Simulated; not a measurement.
# Na2MgCl4 (Pbam): Br_Cl, q = +1

How does the lattice of Na2MgCl4 (Pbam) respond to Br_Cl at charge +1, and which states lie at the filling edge? The model is a cell of 42 host atoms with 1 Cl taken out and 1 Br put in.

Method: plane-wave PAW DFT, PBEsol; relaxation and single points of a defect supercell at fixed charge in a uniform background.

## Step 1: Starting point

The cell holds 42 atoms: 12 Na, 6 Mg, 23 Cl and 1 Br. Its edges and angles: a = 6.880 Å, b = 11.789 Å, c = 11.377 Å, α = 90.0°, β = 90.0°, γ = 90.0°. It derives from Na2MgCl4 (space group Pbam). Nearest the centre at fractional (0.621, 0.304, 0.667): Br37 at 0.00 Å, Mg33 at 2.46 Å, Na16 at 2.78 Å, Na30 at 2.78 Å, Na17 at 2.78 Å, Na31 at 2.78 Å, Cl27 at 3.50 Å, Cl41 at 3.50 Å. The cell carries charge +1.

Screening for the image-charge correction: ε∞ = (2.70, 2.76, 2.77), ε0 = (6.43, 8.70, 6.62), computed on the host (DFPT, PBEsol).

The cell's shortest repeat is 6.9 Å.

Spin is on, and the cell's moment is fixed at 1 μB.

## Step 2: Geometry, PBEsol

The atoms start from small random displacements, which break the site symmetry. Forces are taken at one point at (¼, ¼, ¼). The cell holds 1 electron fewer than the neutral one, with a uniform background that keeps it neutral on the whole. The electron count is odd, so at least one spin is unpaired; this run locks the moment at 1 μB.

qp1_M1.relax/input.yaml reads:

```yaml
crystal:
  lattice:
    - [6.87985061, 0.0, 0.0]
    - [0.0, 11.78917421, 0.0]
    - [0.0, 0.0, 11.37719258]
  atoms:
    - { symbol: Na, position: [0.08588898, 0.6808967, 0.16666667] }
    - { symbol: Na, position: [0.91411102, 0.3191033, 0.16666667] }
    - { symbol: Na, position: [0.41411102, 0.1808967, 0.16666667] }
    - { symbol: Na, position: [0.58588898, 0.8191033, 0.16666667] }
    - { symbol: Mg, position: [0.5, 0.5, 0.0] }
    - { symbol: Mg, position: [0.0, 0.0, 0.0] }
    - { symbol: Cl, position: [0.12053902, 0.19631038, 0.0] }
    - { symbol: Cl, position: [0.87946098, 0.80368962, 0.0] }
    - { symbol: Cl, position: [0.62053902, 0.30368962, 0.0] }
    - { symbol: Cl, position: [0.37946098, 0.69631038, 0.0] }
    - { symbol: Cl, position: [0.23629736, 0.95598211, 0.16666667] }
    - { symbol: Cl, position: [0.76370264, 0.04401789, 0.16666667] }
    - { symbol: Cl, position: [0.73629736, 0.54401789, 0.16666667] }
    - { symbol: Cl, position: [0.26370264, 0.45598211, 0.16666667] }
    - { symbol: Na, position: [0.08588898, 0.6808967, 0.5] }
    - { symbol: Na, position: [0.91411102, 0.3191033, 0.5] }
    - { symbol: Na, position: [0.41411102, 0.1808967, 0.5] }
    - { symbol: Na, position: [0.58588898, 0.8191033, 0.5] }
    - { symbol: Mg, position: [0.5, 0.5, 0.33333333] }
    - { symbol: Mg, position: [0.0, 0.0, 0.33333333] }
    - { symbol: Cl, position: [0.12053902, 0.19631038, 0.33333333] }
    - { symbol: Cl, position: [0.87946098, 0.80368962, 0.33333333] }
    - { symbol: Cl, position: [0.62053902, 0.30368962, 0.33333333] }
    - { symbol: Cl, position: [0.37946098, 0.69631038, 0.33333333] }
    - { symbol: Cl, position: [0.23629736, 0.95598211, 0.5] }
    - { symbol: Cl, position: [0.76370264, 0.04401789, 0.5] }
    - { symbol: Cl, position: [0.73629736, 0.54401789, 0.5] }
    - { symbol: Cl, position: [0.26370264, 0.45598211, 0.5] }
    - { symbol: Na, position: [0.08588898, 0.6808967, 0.83333333] }
    - { symbol: Na, position: [0.91411102, 0.3191033, 0.83333333] }
    - { symbol: Na, position: [0.41411102, 0.1808967, 0.83333333] }
    - { symbol: Na, position: [0.58588898, 0.8191033, 0.83333333] }
    - { symbol: Mg, position: [0.5, 0.5, 0.66666667] }
    - { symbol: Mg, position: [0.0, 0.0, 0.66666667] }
    - { symbol: Cl, position: [0.12053902, 0.19631038, 0.66666667] }
    - { symbol: Cl, position: [0.87946098, 0.80368962, 0.66666667] }
    - { symbol: Br, position: [0.62053902, 0.30368962, 0.66666667] }
    - { symbol: Cl, position: [0.37946098, 0.69631038, 0.66666667] }
    - { symbol: Cl, position: [0.23629736, 0.95598211, 0.83333333] }
    - { symbol: Cl, position: [0.76370264, 0.04401789, 0.83333333] }
    - { symbol: Cl, position: [0.73629736, 0.54401789, 0.83333333] }
    - { symbol: Cl, position: [0.26370264, 0.45598211, 0.83333333] }
  host:
    repeats: [1, 1, 3]
    atoms:
      - { symbol: Na, position: [0.08588898, 0.6808967, 0.5] }
      - { symbol: Na, position: [0.91411102, 0.3191033, 0.5] }
      # ... 12 more atoms of the perfect host
total_charge: 1
basis:
  ecutwfc: 420
  xc_grid: 2
hamiltonian:
  xc: pbesol
kpoints:
  mp_grid: { grid: [1, 1, 1], shift: [0.25, 0.25, 0.25] }
magnetization:
  spin_polarized: true
  initial_magnetization: 1
  spin_locking: { lock_magnetization: hard }
scf:
  occupations: { method: fixed }
  max_iter: 100
output:
  forces: true
  charged_corrections:
    epsilon: [2.7, 2.76, 2.77]
    static_epsilon: [6.43, 8.7, 6.62]
    defect_position: [0.620101, 0.30343, 0.666667]
relax:
  f_tol: 0.03
  max_steps: 80
  random_displacement: { seed: 5094 }
checkpoint:
  write: "../qp1_M1.relax.run"
  compress: false
  write_wavefunctions: true
  write_every: 100000
```

Launch:

```sh
dft run input.yaml --threads 2 --pin off --max-ram 3768MiB --backend cpu --events-out ev --progress --plain --runs-dir out
```

Numbers of over 12 decimals in the logs are rounded to 6 here.

The log of the run:

```text
[... repeated set-up lines and file paths are left out, and long positions are rounded to six places ...]
Engine: dft, aarch64-unknown-linux-gnu
Pseudopotentials: kind: paw
Pseudopotential: Na, paw, valence charge 9, recommended cutoff 420 eV (normal), Na.paw
Pseudopotential: Mg, paw, valence charge 10, recommended cutoff 420 eV (normal), Mg.paw
Pseudopotential: Cl, paw, valence charge 7, recommended cutoff 420 eV (normal), Cl.paw
Pseudopotential: Br, paw, valence charge 7, recommended cutoff 420 eV (normal), Br.paw
Functional definition: PBEsol
  exchange = pbesol_x
  correlation = pbesol_c
Crystal: 42 atoms, lattice volume = 922.779 Å³
Basis set: ecut = 420 eV, 18023 PW (Γ), exchange–correlation on 96×160×160 points (8 copies of the dense FFT grid, shifted against one another)
Bands: 210, of which v1, the nominal top of the filled ones, is band 168 counted from 1 (167 counted from 0)
Symmetry: 1 space group operations
k-points: 1
Non-local potential: Na, projectors of the file, l = 0: 3, l = 1: 2, l = 2: 1
Non-local potential: Mg, projectors of the file, l = 0: 3, l = 1: 2, l = 2: 1
Non-local potential: Cl, projectors of the file, l = 0: 2, l = 1: 2, l = 2: 2
Non-local potential: Br, projectors of the file, l = 0: 2, l = 1: 2, l = 2: 2
PAW form: soft (Blöchl's): semilocal exchange-correlation on the pseudo side does not see the compensation charge
PAW frozen core: Na, regenerated for the run's functional, and the local potential with it (the file was generated under x = pbe(κ = 0.804, μ = 0.219515), c = pbe(β = 0.066725))
PAW frozen core: Mg, regenerated for the run's functional, and the local potential with it (the file was generated under x = pbe(κ = 0.804, μ = 0.219515), c = pbe(β = 0.066725))
PAW frozen core: Cl, regenerated for the run's functional, and the local potential with it (the file was generated under x = pbe(κ = 0.804, μ = 0.219515), c = pbe(β = 0.066725))
PAW frozen core: Br, regenerated for the run's functional, and the local potential with it (the file was generated under x = pbe(κ = 0.804, μ = 0.219515), c = pbe(β = 0.066725))
PAW one-centre angular grid: Na, 110 points (default); XC on 64 Gauss nodes
PAW one-centre angular grid: Mg, 110 points (default); XC on 64 Gauss nodes
PAW one-centre angular grid: Cl, 110 points (default); XC on 64 Gauss nodes
PAW one-centre angular grid: Br, 110 points (default); XC on 64 Gauss nodes
Initial density: superposition of atomic densities (chi_scale 0.1, normalization cell, long waves kept (reshape's long-wave potential 0.11 eV rms))
Starting moments: Σ|m| = 1 μB on 42 of 42 sites
Initial wavefunctions: pseudopotential atomic-orbital guess
Functional: x = pbesol(κ = 0.804, μ = 0.123457), c = pbesol(β = 0.046)
SCF iter   1: F=—  HF=-56414.578267 eV  |F-HF|=—  |Δ(HF+E_count)|=         —  Δρ=3.56e-2 (↑3.20e-2 ↓3.56e-2)  dr2=3.88e1  dr2_m=1.09e-1  M=1.000 μB ∫|m|=1.026 μB  β_m=0.30  ethr=3.10e-3  ⟨swp⟩=6.0  Hψ=1232  notcnv=0  defer=70
preconditioner: auto → Resta (q_TF=auto, 2.304 Å⁻¹)  ε∞=3.1  [insulator: Δε(μ)=0.097 eV  Ē_g=11.559 eV  n_scr=192 (ndim 8)  ℏωp=16.9 eV  f_vac=0.019  ε∞_Penn≈3.1]
spin=Collinear: Resta preconditioning applied to the charge; magnetization (m = ρ↑ − ρ↓) channel mixes plain (no charge-response kernel on spin).
SCF iter   2: F=—  HF=-56403.679044 eV  |F-HF|=—  |Δ(HF+E_count)|=    1.09e1  Δρ=2.21e-2 (↑1.97e-2 ↓2.21e-2)  dr2=1.65e1  dr2_m=3.32e-2  M=1.000 μB ∫|m|=1.029 μB  β_m=0.51  ethr=3.10e-3  ⟨swp⟩=2.0  Hψ=724  notcnv=0  defer=74
SCF iter   3: F=—  HF=-56397.269177 eV  |F-HF|=—  |Δ(HF+E_count)|=    6.41e0  Δρ=1.37e-2 (↑5.40e-3 ↓1.37e-2)  dr2=7.65e0  dr2_m=2.74e-1  M=1.000 μB ∫|m|=1.109 μB  β_m=0.47  ethr=3.10e-3  ⟨swp⟩=3.0  Hψ=696  notcnv=0  defer=80
SCF iter   4: F=—  HF=-56395.942828 eV  |F-HF|=—  |Δ(HF+E_count)|=    1.33e0  Δρ=5.59e-3 (↑3.32e-3 ↓5.59e-3)  dr2=1.12e0  dr2_m=3.99e-2  M=1.000 μB ∫|m|=1.052 μB  β_m=0.64  ethr=2.28e-3  ⟨swp⟩=2.0  Hψ=452  notcnv=0  defer=80
SCF iter   5: F=—  HF=-56395.803483 eV  |F-HF|=—  |Δ(HF+E_count)|=   1.39e-1  Δρ=3.70e-3 (↑1.71e-3 ↓3.70e-3)  dr2=5.59e-1  dr2_m=1.89e-2  M=1.000 μB ∫|m|=1.057 μB  β_m=0.64  ethr=3.34e-4  ⟨swp⟩=3.0  Hψ=594  notcnv=0  defer=81
SCF iter   6: F=—  HF=-56395.739433 eV  |F-HF|=—  |Δ(HF+E_count)|=   6.41e-2  Δρ=3.29e-3 (↑6.81e-4 ↓3.29e-3)  dr2=3.08e-1  dr2_m=1.95e-2  M=1.000 μB ∫|m|=1.057 μB  β_m=0.55  ethr=1.67e-4  ⟨swp⟩=3.5  Hψ=541  notcnv=0  defer=81
SCF iter   7: F=—  HF=-56395.715024 eV  |F-HF|=—  |Δ(HF+E_count)|=   2.44e-2  Δρ=1.81e-3 (↑4.94e-4 ↓1.81e-3)  dr2=1.10e-1  dr2_m=6.05e-3  M=1.000 μB ∫|m|=1.054 μB  β_m=0.65  ethr=9.18e-5  ⟨swp⟩=3.0  Hψ=356  notcnv=0  defer=81
SCF iter   8: F=—  HF=-56395.706768 eV  |F-HF|=—  |Δ(HF+E_count)|=   8.26e-3  Δρ=9.27e-4 (↑2.62e-4 ↓9.27e-4)  dr2=2.52e-2  dr2_m=1.77e-3  M=1.000 μB ∫|m|=1.052 μB  β_m=0.69  ethr=3.28e-5  ⟨swp⟩=2.5  Hψ=450  notcnv=0  defer=81
SCF iter   9: F=—  HF=-56395.706426 eV  |F-HF|=—  |Δ(HF+E_count)|=   3.42e-4  Δρ=3.25e-4 (↑1.31e-4 ↓3.25e-4)  dr2=2.81e-3  dr2_m=1.81e-4  M=1.000 μB ∫|m|=1.052 μB  β_m=0.72  ethr=7.51e-6  ⟨swp⟩=3.0  Hψ=522  notcnv=0  defer=81
SCF iter  10: F=—  HF=-56395.706893 eV  |F-HF|=—  |Δ(HF+E_count)|=   4.66e-4  Δρ=1.81e-4 (↑5.78e-5 ↓1.81e-4)  dr2=1.16e-3  dr2_m=5.84e-5  M=1.000 μB ∫|m|=1.052 μB  β_m=0.67  ethr=8.38e-7  ⟨swp⟩=2.5  Hψ=527  notcnv=0  defer=81
SCF iter  11: F=—  HF=-56395.706964 eV  |F-HF|=—  |Δ(HF+E_count)|=   7.13e-5  Δρ=8.42e-5 (↑2.82e-5 ↓8.42e-5)  dr2=2.28e-4  dr2_m=1.26e-5  M=1.000 μB ∫|m|=1.052 μB  β_m=0.64  ethr=3.46e-7  ⟨swp⟩=2.0  Hψ=435  notcnv=0  defer=81
SCF iter  12: F=—  HF=-56395.707016 eV  |F-HF|=—  |Δ(HF+E_count)|=   5.22e-5  Δρ=5.68e-5 (↑1.70e-5 ↓5.68e-5)  dr2=9.43e-5  dr2_m=5.76e-6  M=1.000 μB ∫|m|=1.052 μB  β_m=0.56  ethr=6.80e-8  ⟨swp⟩=2.0  Hψ=481  notcnv=0  defer=81
SCF iter  13: F=—  HF=-56395.707034 eV  |F-HF|=—  |Δ(HF+E_count)|=   1.82e-5  Δρ=1.58e-5 (↑9.21e-6 ↓1.58e-5)  dr2=8.87e-6  dr2_m=3.25e-7  M=1.000 μB ∫|m|=1.052 μB  β_m=0.63  ethr=6.72e-9  ⟨swp⟩=2.0  Hψ=1129  notcnv=0
SCF iter  14: F=—  HF=-56395.707047 eV  |F-HF|=—  |Δ(HF+E_count)|=   1.27e-5  Δρ=1.07e-5 (↑4.46e-6 ↓1.07e-5)  dr2=3.20e-6  dr2_m=2.12e-7  M=1.000 μB ∫|m|=1.052 μB  β_m=0.62  ethr=2.65e-9  ⟨swp⟩=3.0  Hψ=896  notcnv=0
SCF iter  15: F=-56395.707051 eV  HF=-56395.707051 eV  |F-HF|=1.63e-8  |Δ(HF+E_count)|=   3.74e-6  Δρ=3.21e-6 (↑1.81e-6 ↓3.21e-6)  dr2=5.40e-7  dr2_m=1.66e-8  M=1.000 μB ∫|m|=1.052 μB  ethr=9.55e-10  ⟨swp⟩=2.5  Hψ=777  notcnv=0
SCF 1 converged in 15 iterations: F = -56395.707051 eV  dr2 = 5.40e-7
  greatest PAW one-centre occupation: 1.000 electrons in one spin orbital (limit 2), on the Mg atom at site 5 (counted from 0), in its partial waves of l = 0
relax step   1: F+E_penalty+E_count = -56395.70705072 eV  Δ(F+E_penalty+E_count) = +0.000e0 eV  max|allowed force component| = 5.216e-1 eV/Å  Δτ_max = 0.0000 Å  (15 SCF iters, dr2 threshold 2.25e-5 eV, accepted)
[... the SCF cycles and remarks between the steps are left out from here to the last step ...]
relax step   2: F+E_penalty+E_count = -56395.99352901 eV  Δ(F+E_penalty+E_count) = -2.865e-1 eV  max|allowed force component| = 2.421e-1 eV/Å  Δτ_max = 0.1614 Å  (11 SCF iters, dr2 threshold 1.70e-5 eV, accepted)
relax step   3: F+E_penalty+E_count = -56396.07969221 eV  Δ(F+E_penalty+E_count) = -8.616e-2 eV  max|allowed force component| = 7.124e-2 eV/Å  Δτ_max = 0.0997 Å  (11 SCF iters, dr2 threshold 3.66e-6 eV, accepted)
relax step   4: F+E_penalty+E_count = -56396.08794650 eV  Δ(F+E_penalty+E_count) = -8.254e-3 eV  max|allowed force component| = 3.984e-2 eV/Å  Δτ_max = 0.0353 Å  (10 SCF iters, accepted)
SCF iter   1: F=—  HF=-56396.090548 eV  |F-HF|=—  |Δ(HF+E_count)|=         —  Δρ=5.25e-4 (↑2.73e-4 ↓5.25e-4)  dr2=6.48e-3  dr2_m=4.28e-4  M=1.000 μB ∫|m|=1.056 μB  β_m=0.30  ethr=1.76e-5  ⟨swp⟩=5.0  Hψ=710  notcnv=0  defer=81
SCF iter   2: F=—  HF=-56396.089841 eV  |F-HF|=—  |Δ(HF+E_count)|=   7.08e-4  Δρ=2.61e-4 (↑2.00e-4 ↓2.61e-4)  dr2=1.42e-3  dr2_m=5.14e-5  M=1.000 μB ∫|m|=1.056 μB  β_m=0.34  ethr=1.93e-6  ⟨swp⟩=1.0  Hψ=448  notcnv=0  defer=81
SCF iter   3: F=—  HF=-56396.089620 eV  |F-HF|=—  |Δ(HF+E_count)|=   2.21e-4  Δρ=1.74e-4 (↑1.35e-4 ↓1.74e-4)  dr2=5.96e-4  dr2_m=2.71e-5  M=1.000 μB ∫|m|=1.056 μB  β_m=0.51  ethr=4.25e-7  ⟨swp⟩=1.0  Hψ=344  notcnv=0  defer=80
SCF iter   4: F=—  HF=-56396.089482 eV  |F-HF|=—  |Δ(HF+E_count)|=   1.38e-4  Δρ=7.04e-5 (↑2.83e-5 ↓7.04e-5)  dr2=1.28e-4  dr2_m=8.86e-6  M=1.000 μB ∫|m|=1.056 μB  β_m=0.45  ethr=1.78e-7  ⟨swp⟩=2.0  Hψ=643  notcnv=0  defer=76
SCF iter   5: F=—  HF=-56396.089443 eV  |F-HF|=—  |Δ(HF+E_count)|=   3.92e-5  Δρ=1.49e-5 (↑1.32e-5 ↓1.49e-5)  dr2=7.10e-6  dr2_m=3.06e-7  M=1.000 μB ∫|m|=1.056 μB  β_m=0.55  ethr=3.82e-8  ⟨swp⟩=2.0  Hψ=377  notcnv=0  defer=76
SCF iter   6: F=—  HF=-56396.089242 eV  |F-HF|=—  |Δ(HF+E_count)|=   2.01e-4  Δρ=5.59e-6 (↑5.32e-6 ↓5.59e-6)  dr2=9.44e-7  dr2_m=3.62e-8  M=1.000 μB ∫|m|=1.056 μB  β_m=0.63  ethr=2.12e-9  ⟨swp⟩=2.0  Hψ=487  notcnv=0  defer=76
SCF iter   7: F=—  HF=-56396.089242 eV  |F-HF|=—  |Δ(HF+E_count)|=   3.35e-7  Δρ=2.45e-6 (↑1.64e-6 ↓2.45e-6)  dr2=1.44e-7  dr2_m=9.16e-9  M=1.000 μB ∫|m|=1.056 μB  β_m=0.70  ethr=2.82e-10  ⟨swp⟩=2.0  Hψ=581  notcnv=0  defer=76
iter 8 did not close the SCF: its close was put off for a magnetic moment that had not settled (scf_convergence_deferred on its scf_iter line)
SCF iter   8: F=-56396.089242 eV  HF=-56396.089242 eV  |F-HF|=2.29e-8  |Δ(HF+E_count)|=   6.31e-8  Δρ=1.28e-6 (↑5.40e-7 ↓1.28e-6)  dr2=4.81e-8  dr2_m=2.21e-9  M=1.000 μB ∫|m|=1.056 μB  β_m=0.63  ethr=2.99e-11  ⟨swp⟩=3.5  Hψ=1170  notcnv=0
SCF iter   9: F=-56396.089242 eV  HF=-56396.089242 eV  |F-HF|=2.64e-9  |Δ(HF+E_count)|=   2.63e-9  Δρ=3.21e-7 (↑2.35e-7 ↓3.21e-7)  dr2=3.10e-9  dr2_m=1.21e-10  M=1.000 μB ∫|m|=1.056 μB  ethr=1.44e-11  ⟨swp⟩=2.0  Hψ=915  notcnv=0
SCF 5 converged in 9 iterations: F = -56396.089242 eV  dr2 = 3.10e-9
relax step   5: F+E_penalty+E_count = -56396.08924191 eV  Δ(F+E_penalty+E_count) = -1.295e-3 eV  max|allowed force component| = 2.201e-2 eV/Å  Δτ_max = 0.0153 Å  (9 SCF iters, accepted)
NSCF: frozen V_eff on 1 k-points
the band table was solved once a step of the walk had ended and its energy, with any forces and stress, was formed, with the checks that follow a solve (2020 applications of the Hamiltonian). They found nothing against the state; [...]
SCF converged after 9 iterations
Stability checked in part: among states of this total moment the steps that led to this state did not find it unstable. No probe was made; neither looks for a lower state of another moment (fixed_total_moment; see scf.lower_state_search)
Magnetization: 1.0000 μB (168.0000 up, 167.0000 down)
Absolute magnetization: 1.0538 μB (∫|ρ↑−ρ↓|, with the PAW one-centre terms)
Spin contamination: 0.0003 ħ² per cell (⟨S²⟩ above its minimum at these occupations)
Per-site moments (μB) at R_I (Å): [(0.000183308, 1.143131), (0.000102186, 1.139889), (4.3213852030905554e-5, 1.138076), [... 39 left out ...]
Free energy (F): -56396.089242 eV
Harris-Foulkes:  -56396.089242 eV  (|F-HF|=2.64e-9)
Internal energy: -56396.089242 eV  (E = F + TS)
E sigma→0 (E₀):  -56396.089242 eV
Fermi energy:    1.849237 (↑ 1.833793, ↓ 1.849237) eV
--- Per-component energies (eV) ---
  E_band       = -5155.489452
  E_kinetic    = 5750.842351
  E_local      = -31949.779126  (includes V_loc(G=0)·N_el)
  E_nonlocal   = 2700.457128
  E_hartree    = 11323.348540
  E_xc         = -3335.615149
  E_vxc        = -3719.840582  (∫ρ·V_xc dr)
  E_paw        = -21696.245182  (= ΣΔE_a)
  E_vpaw       = -583.867967  (= ΣTr[D̂ρ^β])
  E_aug_tail   = 0.001946  (compensation charges beyond the density's cutoff)
  E_ewald      = -19192.005457
  E_core_change = 2.905708  (= ΣΔE_core)
  E_smearing   = -0.000000  (= −TS)
  E_closure    = -0.000000  (closes the sum)
  E_deformation_potential = 10.377529  (in the stress; not in F)
  Σ components = -56396.089242   (vs F -56396.089242, Δ=0.00e0)
--- Forces (eV/Å), atoms counted from 1 ---
  atom   1  Na     0.00061912     0.00522504     0.00010307
  atom   2  Na    -0.00037918    -0.00295110    -0.00283984
  [... 13 atoms left out ...]
  atom  16  Na    -0.00030748     0.00071300    -0.00315172
  atom  17  Na     0.00139952     0.00154717     0.00171870
  [... 9 atoms left out ...]
  atom  27  Cl     0.00031730    -0.00705477     0.00365976
  atom  28  Cl     0.00755273    -0.00898282     0.00136454
  [... 1 atom left out ...]
  atom  30  Na    -0.00084217     0.00381155    -0.00078752
  atom  31  Na    -0.00328173     0.00731161    -0.00268856
  [... 1 atom left out ...]
  atom  33  Mg     0.01370802     0.02201548     0.01293956
  [... 3 atoms left out ...]
  atom  37  Br    -0.00742336    -0.01050964    -0.00384514
  [... 3 atoms left out ...]
  atom  41  Cl    -0.00996870    -0.00619877    -0.00146669
  atom  42  Cl     0.00904201    -0.00302865    -0.00349977
  max |Σ_I F_I| component: 6.03e-5 eV/Å
--- Charged-cell corrections in eV (Makov–Payne, q = +1.000 e, ε = [6.430, 8.700, 6.620]) ---
  F (periodic)     = -56396.089242  (uncorrected; the corrections below are reported, never added to it)
  E_corr1          = +0.271656  (monopole, q²α_M/2ε̄L, of the cell on which ε is isotropic)
  F Makov-Payne    = -56395.817586  (F + E_corr1; no measured alignment; for a localised charge, not one spread in a band: unchecked)
  no potential alignment in this run, which stands beside a crystal: run the host's input off dft write-host-input, and read the two finished runs by dft place-levels (neither reads a slab, a wire or a sheet, whose cell leaves a vacuum)
--- Band table (eV) ---
  k-point 0 ↑: bands = ["-71.3084", "-71.1794", "-71.1726", "-71.1576", [... 202 left out ...] "11.3724", "11.4771", "11.5829", "11.6045"]
  k-point 0 ↓: bands = ["-71.3080", "-71.1794", "-71.1726", "-71.1579", [... 202 left out ...] "11.3860", "11.4919", "11.5943", "11.6155"]
--- Relaxed structure (5 steps of the walk, 5 accepted, 0 SCFs on fresh bases) ---
  F+E_penalty+E_count = -56396.08924191 eV   max|allowed force component| = 2.201e-2 eV/Å
  atoms:
    - { symbol: Na, position: [0.084828, 0.681288, 0.166137] }
    - { symbol: Na, position: [0.915038, 0.319278, 0.166912] }
    [... 13 atoms left out ...]
    - { symbol: Na, position: [0.931205, 0.323147, 0.492359] }
    - { symbol: Na, position: [0.411675, 0.170958, 0.491877] }
    [... 9 atoms left out ...]
    - { symbol: Cl, position: [0.736019, 0.546480, 0.501100] }
    - { symbol: Cl, position: [0.270928, 0.456115, 0.503157] }
    [... 1 atom left out ...]
    - { symbol: Na, position: [0.931555, 0.323540, 0.841579] }
    - { symbol: Na, position: [0.411909, 0.171505, 0.841326] }
    [... 1 atom left out ...]
    - { symbol: Mg, position: [0.498679, 0.511954, 0.667132] }
    [... 3 atoms left out ...]
    - { symbol: Br, position: [0.631344, 0.296472, 0.665917] }
    [... 3 atoms left out ...]
    - { symbol: Cl, position: [0.736844, 0.546244, 0.831754] }
    - { symbol: Cl, position: [0.270343, 0.456797, 0.831574] }
```

Elapsed: 3.2 min, on 2 threads of Arm Neoverse V2, shared host; peak memory 2.2 GiB; 6.3 min of CPU time.

Relaxation path:

```tsv
step	energy less that of the first step (eV)	largest force component (eV/Å)
1	0.0000	0.5216
2	-0.2865	0.2421
3	-0.3726	0.0712
4	-0.3809	0.0398
5	-0.3822	0.0220
```

The atoms that moved most (Å, from the sites as typed, ahead of the random displacement, the mean shift of all atoms taken out):

```tsv
atom	dx	dy	dz	length
Na30	0.117	0.048	0.094	0.158
Na17	-0.020	-0.121	-0.092	0.154
Na16	0.115	0.044	-0.087	0.150
Na31	-0.018	-0.115	0.091	0.147
Mg33	-0.012	0.137	0.005	0.138
Br37	0.072	-0.089	-0.008	0.115
Cl38	-0.044	0.079	0.002	0.090
Cl28	0.047	-0.002	0.036	0.059
```

The largest force component ends at 0.0220 eV/Å, within the tolerance of 0.03 eV/Å. The energy fell by 0.38 eV, counted from the randomly displaced start.

Neighbours of Br37 at the end:

```tsv
atom	distance (Å)
Mg33	2.699
Na16	2.873
Na30	2.892
Na17	2.897
Na31	2.904
Cl27	3.567
Cl41	3.572
Cl35	3.574
Cl28	3.622
```

(Continued in part 2 of 3.)

[Logs are printed without paths, hosts, clocks, repeated set-up lines and the standing remarks that a program may print on its own settings, such as how far it seeks lower states.]

[Hosts, paths, dates, database ids (printed as entryN), source tags and the programs' standing remarks are cut or masked in the printed files.]

[A defect's name tells the site on which it was built; relaxed atoms can leave that site.]

[For some hosts the program warned that the k-mesh of the response run may be too coarse for force constants and the static dielectric constant; such warnings are not shown here.]
